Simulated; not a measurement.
# Collinear magnetic orders of Cr2Te3

Does Cr2Te3 prefer parallel or opposed moments?

Method: PBEsol with U = 3.5 eV on Cr d; plane-wave spin-polarised DFT, collinear, default PAW files, self-consistent single point.

Most raw output is cut from this account.

## Step 1: The structure

The structure is trigonal, space group P-31c (No. 163). Conventional cell: a = 6.814 Å, b = 6.814 Å, c = 12.073 Å, α = 90.00°, β = 90.00°, γ = 120.00°. Nearest to Cr lie 6 Te at 2.71 Å and 2 Cr at 3.02 Å. Cr has 6 Te at 2.78 Å nearest. Cr has 6 Te at 2.72 to 2.75 Å and 1 Cr at 3.02 Å nearest. Te has 4 Cr at 2.71 to 2.78 Å nearest. Farther neighbours and most contacts between anions are not listed.

## Step 2: Order 1, typed as ferro ++++++++

A self-consistent run from these starting moments shows which magnetic state they lead to.

All moments start parallel, the simplest order.

Contents of input.yaml:

```yaml
crystal:
  lattice:
    - [6.814, 0.0, 0.0]
    - [-3.407, 5.9010971014, 0.0]
    - [0.0, 0.0, 12.073]
  atoms:
    - { symbol: Cr, position: [0.3333333333, 0.6666666667, 0.25], spin: 3.0 }
    - { symbol: Cr, position: [0.6666666667, 0.3333333333, 0.75], spin: 3.0 }
    - { symbol: Cr, position: [0.0, 0.0, 0.0], spin: 3.0 }
    - { symbol: Cr, position: [0.0, 0.0, 0.5], spin: 3.0 }
    - { symbol: Cr, position: [0.3333333333, 0.6666666667, 0.0], spin: 3.0 }
    - { symbol: Cr, position: [0.3333333333, 0.6666666667, 0.5], spin: 3.0 }
    - { symbol: Cr, position: [0.6666666667, 0.3333333333, 0.0], spin: 3.0 }
    - { symbol: Cr, position: [0.6666666667, 0.3333333333, 0.5], spin: 3.0 }
    - { symbol: Te, position: [0.3400333333, 0.0029666667, 0.372] }
    - { symbol: Te, position: [0.9970333333, 0.3370666667, 0.372] }
    - { symbol: Te, position: [0.6629333333, 0.6599666667, 0.372] }
    - { symbol: Te, position: [0.9970333333, 0.6599666667, 0.128] }
    - { symbol: Te, position: [0.6629333333, 0.0029666667, 0.128] }
    - { symbol: Te, position: [0.3400333333, 0.3370666667, 0.128] }
    - { symbol: Te, position: [0.6599666667, 0.9970333333, 0.628] }
    - { symbol: Te, position: [0.0029666667, 0.6629333333, 0.628] }
    - { symbol: Te, position: [0.3370666667, 0.3400333333, 0.628] }
    - { symbol: Te, position: [0.0029666667, 0.3400333333, 0.872] }
    - { symbol: Te, position: [0.3370666667, 0.9970333333, 0.872] }
    - { symbol: Te, position: [0.6599666667, 0.6629333333, 0.872] }
magnetization:
  spin_polarized: true
kpoints:
  mp_grid: { grid: [6, 6, 4] }
hamiltonian:
  xc: pbesol
  hubbard:
    sites: [{ species: Cr, l: d, u_eff: 3.5 }]
    projectors: ortho-atomic
scf:
  occupations: { method: fermi_dirac, width: 0.05 }
checkpoint:
  write: ground.run
  compress: false
  write_wavefunctions: false
  write_every: 100000
```

Started as:

```
$ dft run input.yaml --threads 32 --pin off --max-ram 92160MiB --backend cuda --events-out ev --progress --plain --runs-dir out --max-vram 78GiB
```

Run time: 94 s. Hardware: 1 × NVIDIA GB200 with 32 threads of Arm Neoverse V2, shared host; peak memory 7.3 GiB; 16 min of CPU time.

Site moment by atom:

```
atom  site moment (μB)
 Cr1              3.52
 Cr2              3.52
 Cr3              3.61
 Cr4              3.61
 Cr5              3.48
 Cr6              3.48
 Cr7              3.48
 Cr8              3.48
 Te9             -0.29
Te10             -0.29
Te11             -0.29
Te12             -0.29
Te13             -0.29
Te14             -0.29
Te15             -0.29
Te16             -0.29
Te17             -0.29
Te18             -0.29
Te19             -0.29
Te20             -0.29
```

The run ends ferromagnetic, with moments up to 3.61 μB.

## Step 3: Run 2 (ferri ++−+−−−−)

Now an order with opposed moments, at the same cutoff and smearing.

The shells start from the occupation matrices of the lowest run so far, in the hope that the orders share one orbital state.

Contents of input.yaml:

```yaml
crystal:
  lattice:
    - [6.814, 0.0, 0.0]
    - [-3.407, 5.9010971014, 0.0]
    - [0.0, 0.0, 12.073]
  atoms:
    - { symbol: Cr, position: [0.3333333333, 0.6666666667, 0.25], spin: 3.0 }
    - { symbol: Cr, position: [0.6666666667, 0.3333333333, 0.75], spin: 3.0 }
    - { symbol: Cr, position: [0.0, 0.0, 0.0], spin: -3.0 }
    - { symbol: Cr, position: [0.0, 0.0, 0.5], spin: 3.0 }
    - { symbol: Cr, position: [0.3333333333, 0.6666666667, 0.0], spin: -3.0 }
    - { symbol: Cr, position: [0.3333333333, 0.6666666667, 0.5], spin: -3.0 }
    - { symbol: Cr, position: [0.6666666667, 0.3333333333, 0.0], spin: -3.0 }
    - { symbol: Cr, position: [0.6666666667, 0.3333333333, 0.5], spin: -3.0 }
    - { symbol: Te, position: [0.3400333333, 0.0029666667, 0.372] }
    - { symbol: Te, position: [0.9970333333, 0.3370666667, 0.372] }
    - { symbol: Te, position: [0.6629333333, 0.6599666667, 0.372] }
    - { symbol: Te, position: [0.9970333333, 0.6599666667, 0.128] }
    - { symbol: Te, position: [0.6629333333, 0.0029666667, 0.128] }
    - { symbol: Te, position: [0.3400333333, 0.3370666667, 0.128] }
    - { symbol: Te, position: [0.6599666667, 0.9970333333, 0.628] }
    - { symbol: Te, position: [0.0029666667, 0.6629333333, 0.628] }
    - { symbol: Te, position: [0.3370666667, 0.3400333333, 0.628] }
    - { symbol: Te, position: [0.0029666667, 0.3400333333, 0.872] }
    - { symbol: Te, position: [0.3370666667, 0.9970333333, 0.872] }
    - { symbol: Te, position: [0.6599666667, 0.6629333333, 0.872] }
magnetization:
  spin_polarized: true
kpoints:
  mp_grid: { grid: [6, 6, 4] }
hamiltonian:
  xc: pbesol
  hubbard:
    occupation_matrices:
      a0_more:
        matrix:
          - [0.9704, 0.0, 0.0, 0.0, 0.0]
          - [0.0, 0.8515, 0.0, 0.0949, 0.0]
          - [0.0, 0.0, 0.8515, 0.0, -0.0949]
          - [0.0, 0.0949, 0.0, 0.8951, 0.0]
          - [0.0, 0.0, -0.0949, 0.0, 0.8951]
      a0_less:
        matrix:
          - [0.0752, 0.0, 0.0, 0.0, 0.0]
          - [0.0, 0.139, 0.0, -0.0659, 0.0]
          - [0.0, 0.0, 0.139, 0.0, 0.0659]
          - [0.0, -0.0659, 0.0, 0.1045, 0.0]
          - [0.0, 0.0, 0.0659, 0.0, 0.1045]
      a1_more:
        matrix:
          - [0.9704, 0.0, 0.0, 0.0, 0.0]
          - [0.0, 0.8515, 0.0, 0.0949, 0.0]
          - [0.0, 0.0, 0.8515, 0.0, -0.0949]
          - [0.0, 0.0949, 0.0, 0.8951, 0.0]
          - [0.0, 0.0, -0.0949, 0.0, 0.8951]
      a1_less:
        matrix:
          - [0.0752, 0.0, 0.0, 0.0, 0.0]
          - [0.0, 0.139, 0.0, -0.0659, 0.0]
          - [0.0, 0.0, 0.139, 0.0, 0.0659]
          - [0.0, -0.0659, 0.0, 0.1045, 0.0]
          - [0.0, 0.0, 0.0659, 0.0, 0.1045]
      a2_more:
        matrix:
          - [0.9831, 0.0, 0.0, 0.0, 0.0]
          - [0.0, 0.8113, 0.0, -0.1094, -0.0138]
          - [0.0, 0.0, 0.8113, -0.0138, 0.1094]
          - [0.0, -0.1094, -0.0138, 0.9095, 0.0]
          - [0.0, -0.0138, 0.1094, 0.0, 0.9095]
      a2_less:
        matrix:
          - [0.0419, 0.0, 0.0, 0.0, 0.0]
          - [0.0, 0.1323, 0.0, 0.065, 0.0083]
          - [0.0, 0.0, 0.1323, 0.0083, -0.065]
          - [0.0, 0.065, 0.0083, 0.0867, 0.0]
          - [0.0, 0.0083, -0.065, 0.0, 0.0867]
      a3_more:
        matrix:
          - [0.9831, 0.0, 0.0, 0.0, 0.0]
          - [0.0, 0.8113, 0.0, -0.1094, 0.0138]
          - [0.0, 0.0, 0.8113, 0.0138, 0.1094]
          - [0.0, -0.1094, 0.0138, 0.9095, 0.0]
          - [0.0, 0.0138, 0.1094, 0.0, 0.9095]
      a3_less:
        matrix:
          - [0.0419, 0.0, 0.0, 0.0, 0.0]
          - [0.0, 0.1323, 0.0, 0.065, -0.0083]
          - [0.0, 0.0, 0.1323, -0.0083, -0.065]
          - [0.0, 0.065, -0.0083, 0.0867, 0.0]
          - [0.0, -0.0083, -0.065, 0.0, 0.0867]
      a4_more:
        matrix:
          - [0.9778, 0.0, 0.0, 0.0, 0.0]
          - [0.0, 0.8066, 0.0, -0.1191, 0.008]
          - [0.0, 0.0, 0.8066, 0.008, 0.1191]
          - [0.0, -0.1191, 0.008, 0.9033, 0.0]
          - [0.0, 0.008, 0.1191, 0.0, 0.9033]
      a4_less:
        matrix:
          - [0.0549, 0.0, 0.0, 0.0, 0.0]
          - [0.0, 0.1542, 0.0, 0.0733, -0.0047]
          - [0.0, 0.0, 0.1542, -0.0047, -0.0733]
          - [0.0, 0.0733, -0.0047, 0.1008, 0.0]
          - [0.0, -0.0047, -0.0733, 0.0, 0.1008]
      a5_more:
        matrix:
          - [0.9778, 0.0, 0.0, 0.0, 0.0]
          - [0.0, 0.8066, 0.0, -0.1191, -0.008]
          - [0.0, 0.0, 0.8066, -0.008, 0.1191]
          - [0.0, -0.1191, -0.008, 0.9033, 0.0]
          - [0.0, -0.008, 0.1191, 0.0, 0.9033]
      a5_less:
        matrix:
          - [0.0549, 0.0, 0.0, 0.0, 0.0]
          - [0.0, 0.1542, 0.0, 0.0733, 0.0047]
          - [0.0, 0.0, 0.1542, 0.0047, -0.0733]
          - [0.0, 0.0733, 0.0047, 0.1008, 0.0]
          - [0.0, 0.0047, -0.0733, 0.0, 0.1008]
      a6_more:
        matrix:
          - [0.9778, 0.0, 0.0, 0.0, 0.0]
          - [0.0, 0.8066, 0.0, -0.1191, 0.008]
          - [0.0, 0.0, 0.8066, 0.008, 0.1191]
          - [0.0, -0.1191, 0.008, 0.9033, 0.0]
          - [0.0, 0.008, 0.1191, 0.0, 0.9033]
      a6_less:
        matrix:
          - [0.0549, 0.0, 0.0, 0.0, 0.0]
          - [0.0, 0.1542, 0.0, 0.0733, -0.0047]
          - [0.0, 0.0, 0.1542, -0.0047, -0.0733]
          - [0.0, 0.0733, -0.0047, 0.1008, 0.0]
          - [0.0, -0.0047, -0.0733, 0.0, 0.1008]
      a7_more:
        matrix:
          - [0.9778, 0.0, 0.0, 0.0, 0.0]
          - [0.0, 0.8066, 0.0, -0.1191, -0.008]
          - [0.0, 0.0, 0.8066, -0.008, 0.1191]
          - [0.0, -0.1191, -0.008, 0.9033, 0.0]
          - [0.0, -0.008, 0.1191, 0.0, 0.9033]
      a7_less:
        matrix:
          - [0.0549, 0.0, 0.0, 0.0, 0.0]
          - [0.0, 0.1542, 0.0, 0.0733, 0.0047]
          - [0.0, 0.0, 0.1542, 0.0047, -0.0733]
          - [0.0, 0.0733, 0.0047, 0.1008, 0.0]
          - [0.0, 0.0047, -0.0733, 0.0, 0.1008]
    sites:
      - { site: 0, l: d, u_eff: 3.5, starting_ns: [{ spin: up, occupation_matrix: a0_more }, { spin: down, occupation_matrix: a0_less }] }
      - { site: 1, l: d, u_eff: 3.5, starting_ns: [{ spin: up, occupation_matrix: a1_more }, { spin: down, occupation_matrix: a1_less }] }
      - { site: 2, l: d, u_eff: 3.5, starting_ns: [{ spin: up, occupation_matrix: a2_less }, { spin: down, occupation_matrix: a2_more }] }
      - { site: 3, l: d, u_eff: 3.5, starting_ns: [{ spin: up, occupation_matrix: a3_more }, { spin: down, occupation_matrix: a3_less }] }
      - { site: 4, l: d, u_eff: 3.5, starting_ns: [{ spin: up, occupation_matrix: a4_less }, { spin: down, occupation_matrix: a4_more }] }
      - { site: 5, l: d, u_eff: 3.5, starting_ns: [{ spin: up, occupation_matrix: a5_less }, { spin: down, occupation_matrix: a5_more }] }
      - { site: 6, l: d, u_eff: 3.5, starting_ns: [{ spin: up, occupation_matrix: a6_less }, { spin: down, occupation_matrix: a6_more }] }
      - { site: 7, l: d, u_eff: 3.5, starting_ns: [{ spin: up, occupation_matrix: a7_less }, { spin: down, occupation_matrix: a7_more }] }
    projectors: ortho-atomic
scf:
  occupations: { method: fermi_dirac, width: 0.05 }
  lower_state_search: "off"
checkpoint:
  write: ground.run
  compress: false
  write_wavefunctions: false
  write_every: 100000
```

Wall time 3.5 s (1 × NVIDIA GB200 with 32 threads); peak memory 2 GiB.

Site moment by atom:

```
atom  site moment (μB)
 Cr1              3.50
 Cr2              3.50
 Cr3             -3.60
 Cr4              3.65
 Cr5             -3.42
 Cr6             -3.38
 Cr7             -3.42
 Cr8             -3.38
 Te9              0.02
Te10              0.02
Te11              0.02
Te12              0.14
Te13              0.14
Te14              0.14
Te15              0.02
Te16              0.02
Te17              0.02
Te18              0.14
Te19              0.14
Te20              0.14
```

The program warns that the typed orbital occupations were not kept in this run.

The run ends ferrimagnetic, with moments up to 3.65 μB, 44.1 meV an atom above the first run in free energy.

## Step 4: Run 3 (antiferro +−−+−+−+)

The density is converged from the given moments; the state reached depends on that start.

To compare like with like, the orbital state of the lowest run so far is carried over.

input.yaml, as its differences from that of step 3:

```diff
@@ -7,3 +7,3 @@
     - { symbol: Cr, position: [0.3333333333, 0.6666666667, 0.25], spin: 3.0 }
-    - { symbol: Cr, position: [0.6666666667, 0.3333333333, 0.75], spin: 3.0 }
+    - { symbol: Cr, position: [0.6666666667, 0.3333333333, 0.75], spin: -3.0 }
     - { symbol: Cr, position: [0.0, 0.0, 0.0], spin: -3.0 }
@@ -11,5 +11,5 @@
     - { symbol: Cr, position: [0.3333333333, 0.6666666667, 0.0], spin: -3.0 }
-    - { symbol: Cr, position: [0.3333333333, 0.6666666667, 0.5], spin: -3.0 }
+    - { symbol: Cr, position: [0.3333333333, 0.6666666667, 0.5], spin: 3.0 }
     - { symbol: Cr, position: [0.6666666667, 0.3333333333, 0.0], spin: -3.0 }
-    - { symbol: Cr, position: [0.6666666667, 0.3333333333, 0.5], spin: -3.0 }
+    - { symbol: Cr, position: [0.6666666667, 0.3333333333, 0.5], spin: 3.0 }
     - { symbol: Te, position: [0.3400333333, 0.0029666667, 0.372] }
@@ -148,3 +148,3 @@
       - { site: 0, l: d, u_eff: 3.5, starting_ns: [{ spin: up, occupation_matrix: a0_more }, { spin: down, occupation_matrix: a0_less }] }
-      - { site: 1, l: d, u_eff: 3.5, starting_ns: [{ spin: up, occupation_matrix: a1_more }, { spin: down, occupation_matrix: a1_less }] }
+      - { site: 1, l: d, u_eff: 3.5, starting_ns: [{ spin: up, occupation_matrix: a1_less }, { spin: down, occupation_matrix: a1_more }] }
       - { site: 2, l: d, u_eff: 3.5, starting_ns: [{ spin: up, occupation_matrix: a2_less }, { spin: down, occupation_matrix: a2_more }] }
@@ -152,5 +152,5 @@
       - { site: 4, l: d, u_eff: 3.5, starting_ns: [{ spin: up, occupation_matrix: a4_less }, { spin: down, occupation_matrix: a4_more }] }
-      - { site: 5, l: d, u_eff: 3.5, starting_ns: [{ spin: up, occupation_matrix: a5_less }, { spin: down, occupation_matrix: a5_more }] }
+      - { site: 5, l: d, u_eff: 3.5, starting_ns: [{ spin: up, occupation_matrix: a5_more }, { spin: down, occupation_matrix: a5_less }] }
       - { site: 6, l: d, u_eff: 3.5, starting_ns: [{ spin: up, occupation_matrix: a6_less }, { spin: down, occupation_matrix: a6_more }] }
-      - { site: 7, l: d, u_eff: 3.5, starting_ns: [{ spin: up, occupation_matrix: a7_less }, { spin: down, occupation_matrix: a7_more }] }
+      - { site: 7, l: d, u_eff: 3.5, starting_ns: [{ spin: up, occupation_matrix: a7_more }, { spin: down, occupation_matrix: a7_less }] }
     projectors: ortho-atomic
```

It took 4.6 s on 1 × NVIDIA GB200 with 32 threads; peak memory 2.1 GiB.

Site moment by atom:

```
atom  site moment (μB)
 Cr1              3.53
 Cr2             -3.53
 Cr3             -3.64
 Cr4              3.64
 Cr5             -3.51
 Cr6              3.52
 Cr7             -3.52
 Cr8              3.51
 Te9             -0.22
Te10             -0.22
Te11             -0.22
Te12              0.16
Te13              0.16
Te14              0.16
Te15             -0.16
Te16             -0.16
Te17             -0.16
Te18              0.22
Te19              0.22
Te20              0.22
```

The program warns that the typed orbital occupations were not kept in this run.

The run ends antiferromagnetic, with moments up to 3.64 μB, 14.3 meV an atom above the first run in free energy.

## Step 5: Order 4, typed as antiferro q=(0,0,1/2) +−+−−++−+−+−−++−

Wavevectors q are in fractions of the reciprocal vectors of the first cell as typed.

To compare like with like, the orbital state of the lowest run so far is carried over.

The cell is doubled to 40 atoms to hold this order.

input.yaml, as its differences from that of step 4:

```diff
@@ -4,24 +4,44 @@
     - [-3.407, 5.9010971014, 0.0]
-    - [0.0, 0.0, 12.073]
+    - [0.0, 0.0, 24.146]
   atoms:
-    - { symbol: Cr, position: [0.3333333333, 0.6666666667, 0.25], spin: 3.0 }
-    - { symbol: Cr, position: [0.6666666667, 0.3333333333, 0.75], spin: -3.0 }
+    - { symbol: Cr, position: [0.3333333333, 0.6666666667, 0.125], spin: 3.0 }
+    - { symbol: Cr, position: [0.3333333333, 0.6666666667, 0.625], spin: -3.0 }
+    - { symbol: Cr, position: [0.6666666667, 0.3333333333, 0.375], spin: 3.0 }
+    - { symbol: Cr, position: [0.6666666667, 0.3333333333, 0.875], spin: -3.0 }
     - { symbol: Cr, position: [0.0, 0.0, 0.0], spin: -3.0 }
     - { symbol: Cr, position: [0.0, 0.0, 0.5], spin: 3.0 }
[... 44 atom lines left out ...]
+    - { symbol: Te, position: [0.3370666667, 0.9970333333, 0.436] }
+    - { symbol: Te, position: [0.3370666667, 0.9970333333, 0.936] }
+    - { symbol: Te, position: [0.6599666667, 0.6629333333, 0.436] }
+    - { symbol: Te, position: [0.6599666667, 0.6629333333, 0.936] }
 magnetization:
@@ -29,3 +49,3 @@
 kpoints:
-  mp_grid: { grid: [6, 6, 4] }
+  mp_grid: { grid: [6, 6, 2] }
 hamiltonian:
@@ -148,9 +168,17 @@
       - { site: 0, l: d, u_eff: 3.5, starting_ns: [{ spin: up, occupation_matrix: a0_more }, { spin: down, occupation_matrix: a0_less }] }
-      - { site: 1, l: d, u_eff: 3.5, starting_ns: [{ spin: up, occupation_matrix: a1_less }, { spin: down, occupation_matrix: a1_more }] }
-      - { site: 2, l: d, u_eff: 3.5, starting_ns: [{ spin: up, occupation_matrix: a2_less }, { spin: down, occupation_matrix: a2_more }] }
-      - { site: 3, l: d, u_eff: 3.5, starting_ns: [{ spin: up, occupation_matrix: a3_more }, { spin: down, occupation_matrix: a3_less }] }
-      - { site: 4, l: d, u_eff: 3.5, starting_ns: [{ spin: up, occupation_matrix: a4_less }, { spin: down, occupation_matrix: a4_more }] }
-      - { site: 5, l: d, u_eff: 3.5, starting_ns: [{ spin: up, occupation_matrix: a5_more }, { spin: down, occupation_matrix: a5_less }] }
-      - { site: 6, l: d, u_eff: 3.5, starting_ns: [{ spin: up, occupation_matrix: a6_less }, { spin: down, occupation_matrix: a6_more }] }
-      - { site: 7, l: d, u_eff: 3.5, starting_ns: [{ spin: up, occupation_matrix: a7_more }, { spin: down, occupation_matrix: a7_less }] }
+      - { site: 1, l: d, u_eff: 3.5, starting_ns: [{ spin: up, occupation_matrix: a0_less }, { spin: down, occupation_matrix: a0_more }] }
+      - { site: 2, l: d, u_eff: 3.5, starting_ns: [{ spin: up, occupation_matrix: a1_more }, { spin: down, occupation_matrix: a1_less }] }
+      - { site: 3, l: d, u_eff: 3.5, starting_ns: [{ spin: up, occupation_matrix: a1_less }, { spin: down, occupation_matrix: a1_more }] }
+      - { site: 4, l: d, u_eff: 3.5, starting_ns: [{ spin: up, occupation_matrix: a2_less }, { spin: down, occupation_matrix: a2_more }] }
+      - { site: 5, l: d, u_eff: 3.5, starting_ns: [{ spin: up, occupation_matrix: a2_more }, { spin: down, occupation_matrix: a2_less }] }
+      - { site: 6, l: d, u_eff: 3.5, starting_ns: [{ spin: up, occupation_matrix: a3_more }, { spin: down, occupation_matrix: a3_less }] }
+      - { site: 7, l: d, u_eff: 3.5, starting_ns: [{ spin: up, occupation_matrix: a3_less }, { spin: down, occupation_matrix: a3_more }] }
+      - { site: 8, l: d, u_eff: 3.5, starting_ns: [{ spin: up, occupation_matrix: a4_more }, { spin: down, occupation_matrix: a4_less }] }
+      - { site: 9, l: d, u_eff: 3.5, starting_ns: [{ spin: up, occupation_matrix: a4_less }, { spin: down, occupation_matrix: a4_more }] }
+      - { site: 10, l: d, u_eff: 3.5, starting_ns: [{ spin: up, occupation_matrix: a5_more }, { spin: down, occupation_matrix: a5_less }] }
+      - { site: 11, l: d, u_eff: 3.5, starting_ns: [{ spin: up, occupation_matrix: a5_less }, { spin: down, occupation_matrix: a5_more }] }
+      - { site: 12, l: d, u_eff: 3.5, starting_ns: [{ spin: up, occupation_matrix: a6_less }, { spin: down, occupation_matrix: a6_more }] }
+      - { site: 13, l: d, u_eff: 3.5, starting_ns: [{ spin: up, occupation_matrix: a6_more }, { spin: down, occupation_matrix: a6_less }] }
+      - { site: 14, l: d, u_eff: 3.5, starting_ns: [{ spin: up, occupation_matrix: a7_more }, { spin: down, occupation_matrix: a7_less }] }
+      - { site: 15, l: d, u_eff: 3.5, starting_ns: [{ spin: up, occupation_matrix: a7_less }, { spin: down, occupation_matrix: a7_more }] }
     projectors: ortho-atomic
```

Wall time 8.1 s (1 × NVIDIA GB200 with 32 threads); peak memory 3.2 GiB; 74 s of CPU time.

The run ends antiferromagnetic, with moments up to 3.65 μB, 19.2 meV an atom above the first run in free energy.

[end of part 1 of 2]

[Logs and program files are shortened in this print: banners, set-up blocks, solver, clock and traceback lines can be left out without a mark of their own.]

[Logs are printed without paths, hosts, clocks, repeated set-up lines and the standing remarks that a program may print on its own settings, such as how far it seeks lower states.]

[Hosts, paths, dates, database ids (printed as entryN), source tags and the programs' standing remarks are cut or masked in the printed files.]

[Where a cell is said to come from a database of computed structures, the database is the Materials Project.]
